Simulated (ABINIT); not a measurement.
# Quasiparticle gap of MoS2 (P6_3/mmc) in ABINIT, part 2 of 3

How does a plane-wave GW calculation on MoS2 (P6_3/mmc) run from the first input to the gap?

ABINIT 10.8.3; PBE and many-body steps on it, plane waves. Known limits of the many-body steps: not at the basis limit; no spin-orbit coupling; coarse k mesh.

So far. Step 2 (Ground state): The gap is indirect, with the least direct gap 0.77 eV higher.

The database entry behind the starting cell differs from later determinations by our own check (about 0.3 % long), so it need not match the best structure at ambient conditions.

**3. Bands along the symmetry lines**

Level of this step: DFT, PBE, plane waves, norm-conserving pseudopotentials (ABINIT).

The cheap functional maps the bands first; the places of the edges decide which points the dearer methods must see.

run.abi

```
acell 3*1.0 Angstrom
rprim 
  3.169000000004 -0.000000000001 0.000000000000
  -1.584500000001 2.744434504597 0.000000000000
  0.000000000000 0.000000000000 12.324000000000
ntypat 2
znucl 42 16
natom 6
typat 1 1 2 2 2 2
xred 
  0.333333333333 0.666666666667 0.250000000000
  0.666666666667 0.333333333333 0.750000000000
  0.333333333333 0.666666666667 0.623000000000
  0.666666666667 0.333333333333 0.123000000000
  0.333333333333 0.666666666667 0.877000000000
  0.666666666667 0.333333333333 0.377000000000
pp_dirpath "pseudos"
pseudos "Mo.upf, S.upf"
ecut 36
iscf -2
irdden 1
kptopt 0
nkpt 75
kpt 
  0.00000000 0.00000000 0.00000000
  0.06250000 0.00000000 0.00000000
  0.12500000 0.00000000 0.00000000
  0.18750000 0.00000000 0.00000000
  0.25000000 0.00000000 0.00000000
  0.31250000 0.00000000 0.00000000
  0.37500000 0.00000000 0.00000000
  0.43750000 0.00000000 0.00000000
  0.50000000 0.00000000 0.00000000
  0.47916667 0.04166667 0.00000000
  0.45833333 0.08333333 0.00000000
  0.43750000 0.12500000 0.00000000
  0.41666666 0.16666666 0.00000000
  0.39583333 0.20833333 0.00000000
  0.37500000 0.25000000 0.00000000
  0.35416666 0.29166666 0.00000000
  0.33333333 0.33333333 0.00000000
  0.29166666 0.29166666 0.00000000
  0.25000000 0.25000000 0.00000000
  0.20833333 0.20833333 0.00000000
  0.16666666 0.16666666 0.00000000
  0.12500000 0.12500000 0.00000000
  0.08333333 0.08333333 0.00000000
  0.04166667 0.04166667 0.00000000
  0.00000000 0.00000000 0.00000000
  0.00000000 0.00000000 0.06250000
  0.00000000 0.00000000 0.12500000
  0.00000000 0.00000000 0.18750000
  0.00000000 0.00000000 0.25000000
  0.00000000 0.00000000 0.31250000
  0.00000000 0.00000000 0.37500000
  0.00000000 0.00000000 0.43750000
  0.00000000 0.00000000 0.50000000
  0.06250000 0.00000000 0.50000000
  0.12500000 0.00000000 0.50000000
  0.18750000 0.00000000 0.50000000
  0.25000000 0.00000000 0.50000000
  0.31250000 0.00000000 0.50000000
  0.37500000 0.00000000 0.50000000
  0.43750000 0.00000000 0.50000000
  0.50000000 0.00000000 0.50000000
  0.47916667 0.04166667 0.50000000
  0.45833333 0.08333333 0.50000000
  0.43750000 0.12500000 0.50000000
  0.41666666 0.16666666 0.50000000
  0.39583333 0.20833333 0.50000000
  0.37500000 0.25000000 0.50000000
  0.35416666 0.29166666 0.50000000
  0.33333333 0.33333333 0.50000000
  0.29166666 0.29166666 0.50000000
  0.25000000 0.25000000 0.50000000
  0.20833333 0.20833333 0.50000000
  0.16666666 0.16666666 0.50000000
  0.12500000 0.12500000 0.50000000
  0.08333333 0.08333333 0.50000000
  0.04166667 0.04166667 0.50000000
  0.00000000 0.00000000 0.50000000
  0.50000000 0.00000000 0.50000000
  0.50000000 0.00000000 0.43750000
  0.50000000 0.00000000 0.37500000
  0.50000000 0.00000000 0.31250000
  0.50000000 0.00000000 0.25000000
  0.50000000 0.00000000 0.18750000
  0.50000000 0.00000000 0.12500000
  0.50000000 0.00000000 0.06250000
  0.50000000 0.00000000 0.00000000
  0.33333333 0.33333333 0.50000000
  0.33333333 0.33333333 0.43750000
  0.33333333 0.33333333 0.37500000
  0.33333333 0.33333333 0.31250000
  0.33333333 0.33333333 0.25000000
  0.33333333 0.33333333 0.18750000
  0.33333333 0.33333333 0.12500000
  0.33333333 0.33333333 0.06250000
  0.33333333 0.33333333 0.00000000
istwfk *1
nband 38
nbdbuf 7
tolwfr 1e-07
nstep 50
prtwf 0
prtvol 0
indata_prefix "in"
outdata_prefix "out"
tmpdata_prefix "tmp"
```

The run is started by

```bash
> OMP_NUM_THREADS=1 mpirun -n 4 abinit run.abi > log
```

Numbers of over 12 decimals in the logs are rounded to 6 here.

The program printed:

```text
.Version 10.8.3 of ABINIT. v10.8.2 released Aug 2026.

 Symmetries : space group P6_3/m m c (#194); Bravais hP (primitive hexag.)
[... echo of the input left out ...]
== DATASET  1 ==================================================================
-   mpi_nproc: 4, omp_nthreads: 1 (-1 if OMP is not activated)

--- !DatasetInfo
iteration_state: {dtset: 1, }
dimensions: {natom: 6, nkpt: 75, mband: 38, nsppol: 1, nspinor: 1, nspden: 1, mpw: 7496, }
cutoff_energies: {ecut:  36.0, pawecutdg:  -1.0, }
electrons: {nelect:   5.20000000E+01, charge:   0.00000000E+00, occopt:   1.00000000E+00, tsmear:   1.00000000E-02, }

 Real(R)+Recip(G) space primitive vectors, cartesian coordinates (Bohr,Bohr^-1):
 R(1)=  5.9885421  0.0000000  0.0000000  G(1)=  0.1669856  0.0964092  0.0000000
 R(2)= -2.9942710  5.1862296  0.0000000  G(2)=  0.0000000  0.1928183  0.0000000
 R(3)=  0.0000000  0.0000000 23.2889848  G(3)=  0.0000000  0.0000000  0.0429388
 Unit cell volume ucvol=  7.2330822E+02 bohr^3
 Angles (23,13,12)=  9.00000000E+01  9.00000000E+01  1.20000000E+02 degrees

 getcut: wavevector=  0.0000  0.0000  0.0000  ngfft=  36  36 128
         ecut(hartree)=     36.000   => boxcut(ratio)=   2.03490

--- Pseudopotential description ------------------------------------------------
- Mo Generated using ONCVPSP code by D. R. Hamann
- 42.00000  14.00000  171031                  znucl, zion, pspdat
12 -101130 2 -1 1640                          pspcod,pspxc,lmax,lloc,mmax
     nproj     2     2     2
  pspatm : epsatm=   15.95693798
         --- l  ekb(1:nproj) -->
             0   13.833287    1.350687
             1    8.015347    1.134034
             2    2.765699    0.969071
 pspatm: atomic psp has been read  and splines computed

- S Generated using ONCVPSP code by D. R. Hamann
- 16.00000   6.00000  171031                  znucl, zion, pspdat
12 -101130 2 -1 1146                          pspcod,pspxc,lmax,lloc,mmax
     nproj     2     2     2
  pspatm : epsatm=    9.01821529
         --- l  ekb(1:nproj) -->
[...]
pspatm: atomic psp has been read  and splines computed

--------------------------------------------------------------------------------

================================================================================
 prteigrs : about to open file out_EIG
 Non-SCF case, kpt    1 (  0.00000  0.00000  0.00000), residuals and eigenvalues=
  6.25E-08  7.91E-08  7.09E-08  6.03E-08  2.72E-08  5.51E-08  2.67E-08  3.35E-08
  4.13E-08  5.63E-08  8.99E-08  5.46E-08  5.31E-08  3.13E-08  3.92E-08  1.89E-08
  4.26E-08  3.23E-08  5.10E-08  4.95E-08  3.60E-08  3.75E-08  6.87E-08  4.97E-08
[...]
5.88E-08  8.22E-08  2.75E-07  2.57E-07  7.27E-05  8.59E-05
 -1.9512E+00 -1.9512E+00 -1.0013E+00 -1.0013E+00 -9.9293E-01 -9.9293E-01
 -9.9293E-01 -9.9293E-01 -2.3958E-01 -2.2966E-01 -1.9514E-01 -1.7888E-01
[...]
6.0685E-01  6.2604E-01
[...]
5.6936E-01  5.8761E-01
 Non-SCF case, kpt   75 (  0.33333  0.33333  0.00000), residuals and eigenvalues=
[...]
5.6908E-01  5.8837E-01

--- !ResultsGS
iteration_state: {dtset: 1, }
comment   : Summary of ground state results
lattice_vectors:
- [  5.9885421,  -0.0000000,   0.0000000, ]
- [ -2.9942710,   5.1862296,   0.0000000, ]
- [  0.0000000,   0.0000000,  23.2889848, ]
lattice_lengths: [   5.98854,    5.98854,   23.28898, ]
lattice_angles: [ 90.000,  90.000, 120.000, ] # degrees, (23, 13, 12)
lattice_volume:   7.2330822E+02
convergence: {deltae:  0.000E+00, res2:  0.000E+00, residm:  9.973E-08, diffor:  0.000E+00, }
etotal    :  -1.84896321E+02
entropy   :   0.00000000E+00
fermie    :   3.09959974E-01
cartesian_stress_tensor: null
pressure_GPa: null
xred      :
- [  3.3333E-01,   6.6667E-01,   2.5000E-01, Mo]
- [  6.6667E-01,   3.3333E-01,   7.5000E-01, Mo]
- [  3.3333E-01,   6.6667E-01,   6.2300E-01,  S]
- [  6.6667E-01,   3.3333E-01,   1.2300E-01,  S]
- [  3.3333E-01,   6.6667E-01,   8.7700E-01,  S]
- [  6.6667E-01,   3.3333E-01,   3.7700E-01,  S]
cartesian_forces: null
force_length_stats: {min: null, max: null, mean: null, }

 Integrated electronic density in atomic spheres:
 ------------------------------------------------
 Atom  Sphere_radius  Integrated_density
[...]
================================================================================

 ----iterations are completed or convergence reached----

 Mean square residual over all n,k,spin=   53.323E-09; max=  99.729E-09
 reduced coordinates (array xred) for    6 atoms
[...]
0.333333333333      0.666666666667      0.877000000000
       0.666666666667      0.333333333333      0.377000000000

 cartesian coordinates (angstrom) at end:
    1      6.7e-13     1.829623     3.081000
    2      1.584500     0.914812     9.243000
    3      6.7e-13     1.829623     7.677852
    4      1.584500     0.914812     1.515852
    5      6.7e-13     1.829623    10.808148
    6      1.584500     0.914812     4.646148
 length scales=  1.889726125908  1.889726125908  1.889726125908 bohr
              =  1.000000000000  1.000000000000  1.000000000000 angstroms
 prteigrs : about to open file out_EIG
 Eigenvalues (hartree) for nkpt=  75  k points:
 kpt#   1, nband= 38, wtk=  1.00000, kpt=  0.0000  0.0000  0.0000 (reduced coord)
[...]
kpt#   2, nband= 38, wtk=  1.00000, kpt=  0.0625  0.0000  0.0000 (reduced coord)
[...]
kpt#   3, nband= 38, wtk=  1.00000, kpt=  0.1250  0.0000  0.0000 (reduced coord)
[...]
kpt#  74, nband= 38, wtk=  1.00000, kpt=  0.3333  0.3333  0.0625 (reduced coord)
[...]
0.46499    0.46499    0.52300    0.56936    0.56936    0.58761
 kpt#  75, nband= 38, wtk=  1.00000, kpt=  0.3333  0.3333  0.0000 (reduced coord)
[...]
0.12952    0.13924    0.15561    0.15561    0.17073    0.17073    0.21083    0.21083
   0.28189    0.28783    0.34861    0.34861    0.37771    0.41419    0.41419    0.41531
   0.46507    0.46507    0.52235    0.56908    0.56908    0.58837

== END DATASET(S) ==============================================================
================================================================================

 -outvars: echo values of variables after computation  --------
            nband          38
             nkpt          75
          spgroup         194
 [... the other variables as echoed above ...]

 Calculation completed.
```

Wall time 88 s (4 MPI ranks of Arm Neoverse V2, shared host); peak memory 0.63 GiB.

Numbers from this step:

- gap: 0.8887 eV
- k of the valence top: 0, 0, 0
- k of the conduction bottom: 0.1667, 0.1667, 0
- least direct gap: 1.654 eV

The gap is 0.889 eV, as in the run before at this level.

Electronic bands along the path, in eV, zero at the top of the highest filled band:

```csv
point,band 23,band 24,band 25,band 26,band 27,band 28,band 29,band 30
Γ,-2.13,-1.18,-1.14,0.00,2.10,2.10,2.13,2.13
halfway,-2.30,-1.61,-1.49,-1.36,1.21,1.60,1.81,2.04
M,-1.73,-1.53,-1.40,-1.27,1.60,1.65,2.00,2.26
halfway,-2.78,-2.34,-1.08,-0.90,1.45,1.56,2.30,2.41
K,-2.70,-2.70,-0.76,-0.60,1.05,1.05,1.84,2.84
halfway,-1.80,-1.59,-1.48,-1.45,0.89,1.63,1.72,1.81
Γ,-2.13,-1.18,-1.14,0.00,2.10,2.10,2.13,2.13
halfway,-2.14,-1.83,-0.63,-0.06,2.10,2.10,2.12,2.12
A,-2.15,-2.15,-0.27,-0.27,2.11,2.11,2.11,2.11
halfway,-2.05,-2.05,-1.38,-1.38,1.55,1.55,1.69,1.69
L,-1.63,-1.63,-1.33,-1.33,1.62,1.62,2.14,2.14
halfway,-2.60,-2.60,-0.99,-0.99,1.51,1.51,2.34,2.34
H,-2.87,-2.87,-0.69,-0.69,1.05,1.05,2.30,2.30
halfway,-1.75,-1.75,-1.46,-1.46,1.22,1.22,1.82,1.82
A,-2.15,-2.15,-0.27,-0.27,2.11,2.11,2.11,2.11
jump to L,-1.63,-1.63,-1.33,-1.33,1.62,1.62,2.14,2.14
halfway,-1.70,-1.56,-1.38,-1.29,1.61,1.64,2.04,2.23
M,-1.73,-1.53,-1.40,-1.27,1.60,1.65,2.00,2.26
jump to H,-2.87,-2.87,-0.69,-0.69,1.05,1.05,2.30,2.30
halfway,-2.77,-2.77,-0.74,-0.63,1.05,1.05,1.97,2.68
K,-2.70,-2.70,-0.76,-0.60,1.05,1.05,1.84,2.84
```

**4. Empty states on the mesh, 3×3×1 mesh, 685 bands**

The sums over transitions need many empty states on a uniform mesh; this step solves for them.

run.abi

```
acell 3*1.0 Angstrom
rprim 
  3.169000000004 -0.000000000001 0.000000000000
  -1.584500000001 2.744434504597 0.000000000000
  0.000000000000 0.000000000000 12.324000000000
ntypat 2
znucl 42 16
natom 6
typat 1 1 2 2 2 2
xred 
  0.333333333333 0.666666666667 0.250000000000
  0.666666666667 0.333333333333 0.750000000000
  0.333333333333 0.666666666667 0.623000000000
  0.666666666667 0.333333333333 0.123000000000
  0.333333333333 0.666666666667 0.877000000000
  0.666666666667 0.333333333333 0.377000000000
pp_dirpath "pseudos"
pseudos "Mo.upf, S.upf"
ecut 36
ngkpt 3 3 1
nshiftk 1
shiftk 0 0 0
kptopt 1
chksymbreak 0
iscf -2
irdden 1
istwfk *1
nband 685
nbdbuf 62
tolwfr 1e-09
nstep 60
prtvol 0
indata_prefix "in"
outdata_prefix "out"
tmpdata_prefix "tmp"
```

The run is started by

```bash
> OMP_NUM_THREADS=1 mpirun -n 3 abinit run.abi > log
```

The program printed:

```text
.Version 10.8.3 of ABINIT. v10.8.2 released Aug 2026.

 Symmetries : space group P6_3/m m c (#194); Bravais hP (primitive hexag.)
[... echo of the input left out ...]
== DATASET  1 ==================================================================
-   mpi_nproc: 3, omp_nthreads: 1 (-1 if OMP is not activated)

--- !DatasetInfo
iteration_state: {dtset: 1, }
dimensions: {natom: 6, nkpt: 3, mband: 685, nsppol: 1, nspinor: 1, nspden: 1, mpw: 7476, }
cutoff_energies: {ecut:  36.0, pawecutdg:  -1.0, }
electrons: {nelect:   5.20000000E+01, charge:   0.00000000E+00, occopt:   1.00000000E+00, tsmear:   1.00000000E-02, }

 Real(R)+Recip(G) space primitive vectors, cartesian coordinates (Bohr,Bohr^-1):
 R(1)=  5.9885421  0.0000000  0.0000000  G(1)=  0.1669856  0.0964092  0.0000000
 R(2)= -2.9942710  5.1862296  0.0000000  G(2)=  0.0000000  0.1928183  0.0000000
 R(3)=  0.0000000  0.0000000 23.2889848  G(3)=  0.0000000  0.0000000  0.0429388
 Unit cell volume ucvol=  7.2330822E+02 bohr^3
 Angles (23,13,12)=  9.00000000E+01  9.00000000E+01  1.20000000E+02 degrees

 getcut: wavevector=  0.0000  0.0000  0.0000  ngfft=  36  36 128
         ecut(hartree)=     36.000   => boxcut(ratio)=   2.03490

--- Pseudopotential description ------------------------------------------------
- Mo Generated using ONCVPSP code by D. R. Hamann
- 42.00000  14.00000  171031                  znucl, zion, pspdat
12 -101130 2 -1 1640                          pspcod,pspxc,lmax,lloc,mmax
     nproj     2     2     2
  pspatm : epsatm=   15.95693798
         --- l  ekb(1:nproj) -->
             0   13.833287    1.350687
             1    8.015347    1.134034
             2    2.765699    0.969071
 pspatm: atomic psp has been read  and splines computed

- S Generated using ONCVPSP code by D. R. Hamann
- 16.00000   6.00000  171031                  znucl, zion, pspdat
12 -101130 2 -1 1146                          pspcod,pspxc,lmax,lloc,mmax
     nproj     2     2     2
  pspatm : epsatm=    9.01821529
         --- l  ekb(1:nproj) -->
[...]
pspatm: atomic psp has been read  and splines computed

--------------------------------------------------------------------------------

================================================================================
 prteigrs : about to open file out_EIG
 Non-SCF case, kpt    1 (  0.00000  0.00000  0.00000), residuals and eigenvalues=
  4.33E-11  3.63E-11  3.35E-11  2.48E-11  3.92E-11  2.98E-11  3.13E-11  7.72E-10
  6.39E-10  5.33E-10  4.21E-10  6.25E-10  5.33E-10  5.50E-10  5.18E-10  2.51E-11
  5.03E-10  2.21E-11  6.40E-10  3.37E-11  9.49E-10  2.61E-11  2.82E-11  3.22E-10
[...]
1.36E-03  2.17E-04  3.27E-03  2.05E-03  5.03E-03
 -1.9512E+00 -1.9512E+00 -1.0013E+00 -1.0013E+00 -9.9293E-01 -9.9293E-01
 -9.9293E-01 -9.9293E-01 -2.3958E-01 -2.2966E-01 -1.9514E-01 -1.7888E-01
  5.7899E-02  9.5843E-02  1.8196E-01  1.8981E-01  1.8981E-01  1.9029E-01
[...]
6.7463E+00  6.7478E+00  6.7551E+00  6.7617E+00  6.7730E+00  6.7740E+00
  6.7762E+00  6.7915E+00  6.7958E+00  6.8046E+00  6.8165E+00  6.8233E+00
  6.8366E+00
 prteigrs : prtvol=0 or 1, do not print more k-points.

--- !ResultsGS
iteration_state: {dtset: 1, }
comment   : Summary of ground state results
lattice_vectors:
- [  5.9885421,  -0.0000000,   0.0000000, ]
- [ -2.9942710,   5.1862296,   0.0000000, ]
- [  0.0000000,   0.0000000,  23.2889848, ]
lattice_lengths: [   5.98854,    5.98854,   23.28898, ]
lattice_angles: [ 90.000,  90.000, 120.000, ] # degrees, (23, 13, 12)
lattice_volume:   7.2330822E+02
convergence: {deltae:  0.000E+00, res2:  0.000E+00, residm:  9.978E-10, diffor:  0.000E+00, }
etotal    :  -1.84896321E+02
entropy   :   0.00000000E+00
fermie    :   3.09959974E-01
cartesian_stress_tensor: null
pressure_GPa: null
xred      :
- [  3.3333E-01,   6.6667E-01,   2.5000E-01, Mo]
- [  6.6667E-01,   3.3333E-01,   7.5000E-01, Mo]
- [  3.3333E-01,   6.6667E-01,   6.2300E-01,  S]
- [  6.6667E-01,   3.3333E-01,   1.2300E-01,  S]
- [  3.3333E-01,   6.6667E-01,   8.7700E-01,  S]
- [  6.6667E-01,   3.3333E-01,   3.7700E-01,  S]
cartesian_forces: null
force_length_stats: {min: null, max: null, mean: null, }

 Integrated electronic density in atomic spheres:
 ------------------------------------------------
 Atom  Sphere_radius  Integrated_density
[...]
================================================================================

 ----iterations are completed or convergence reached----

 Mean square residual over all n,k,spin=   43.895E-11; max=  99.779E-11
 reduced coordinates (array xred) for    6 atoms
[...]
0.333333333333      0.666666666667      0.877000000000
       0.666666666667      0.333333333333      0.377000000000

 cartesian coordinates (angstrom) at end:
    1      6.7e-13     1.829623     3.081000
    2      1.584500     0.914812     9.243000
    3      6.7e-13     1.829623     7.677852
    4      1.584500     0.914812     1.515852
    5      6.7e-13     1.829623    10.808148
    6      1.584500     0.914812     4.646148
 length scales=  1.889726125908  1.889726125908  1.889726125908 bohr
              =  1.000000000000  1.000000000000  1.000000000000 angstroms
 prteigrs : about to open file out_EIG
 Eigenvalues (hartree) for nkpt=   3  k points:
 kpt#   1, nband=685, wtk=  0.11111, kpt=  0.0000  0.0000  0.0000 (reduced coord)
[...]
6.70881    6.70938    6.72472    6.73165    6.73179    6.73282    6.74516    6.74581
   6.74635    6.74780    6.75507    6.76170    6.77300    6.77404    6.77618    6.79150
   6.79578    6.80465    6.81647    6.82332    6.83663
 prteigrs : prtvol=0 or 1, do not print more k-points.

== END DATASET(S) ==============================================================
================================================================================

 -outvars: echo values of variables after computation  --------
            nband         685
             nkpt           3
          spgroup         194
 [... the other variables as echoed above ...]

 Calculation completed.
```

Wall time 7.4 min (3 MPI ranks); peak memory 0.65 GiB.

This step gave:

* gap: 1.052 eV
* k of the valence top: 0, 0, 0
* k of the conduction bottom: 0.3333, 0.3333, 0
* least direct gap: 1.654 eV
* k points computed: 3
* lowest point of the top converged band, above the valence top: 165.6632 eV

On this mesh the gap is 1.052 eV. The earlier step found 0.889 eV, so this mesh misses an edge.

(Part 2 of 3 ends here.)

[Paths, hosts, dates, memory and timing lines, banners, echoed tables and standing remarks are left out of the program output.]

[Logs are printed without paths, hosts, clocks, repeated set-up lines and the standing remarks that a program may print on its own settings, such as how far it seeks lower states.]

[Runs of the session that timed out or met a known fault of the program may be left out.]

[Hosts, paths, dates, database ids (printed as entryN), source tags and the programs' standing remarks are cut or masked in the printed files.]

[G0W0 gaps are taken among the corrected bands and points alone; a level outside them can change the order at an edge.]

[Where the unnamed code stands beside ABINIT at settings called matched, ABINIT's density can come from a denser mesh and the files from another edition; pairs whose starting gaps differed by over 0.03 eV were left out, so agreement reads better than it is.]
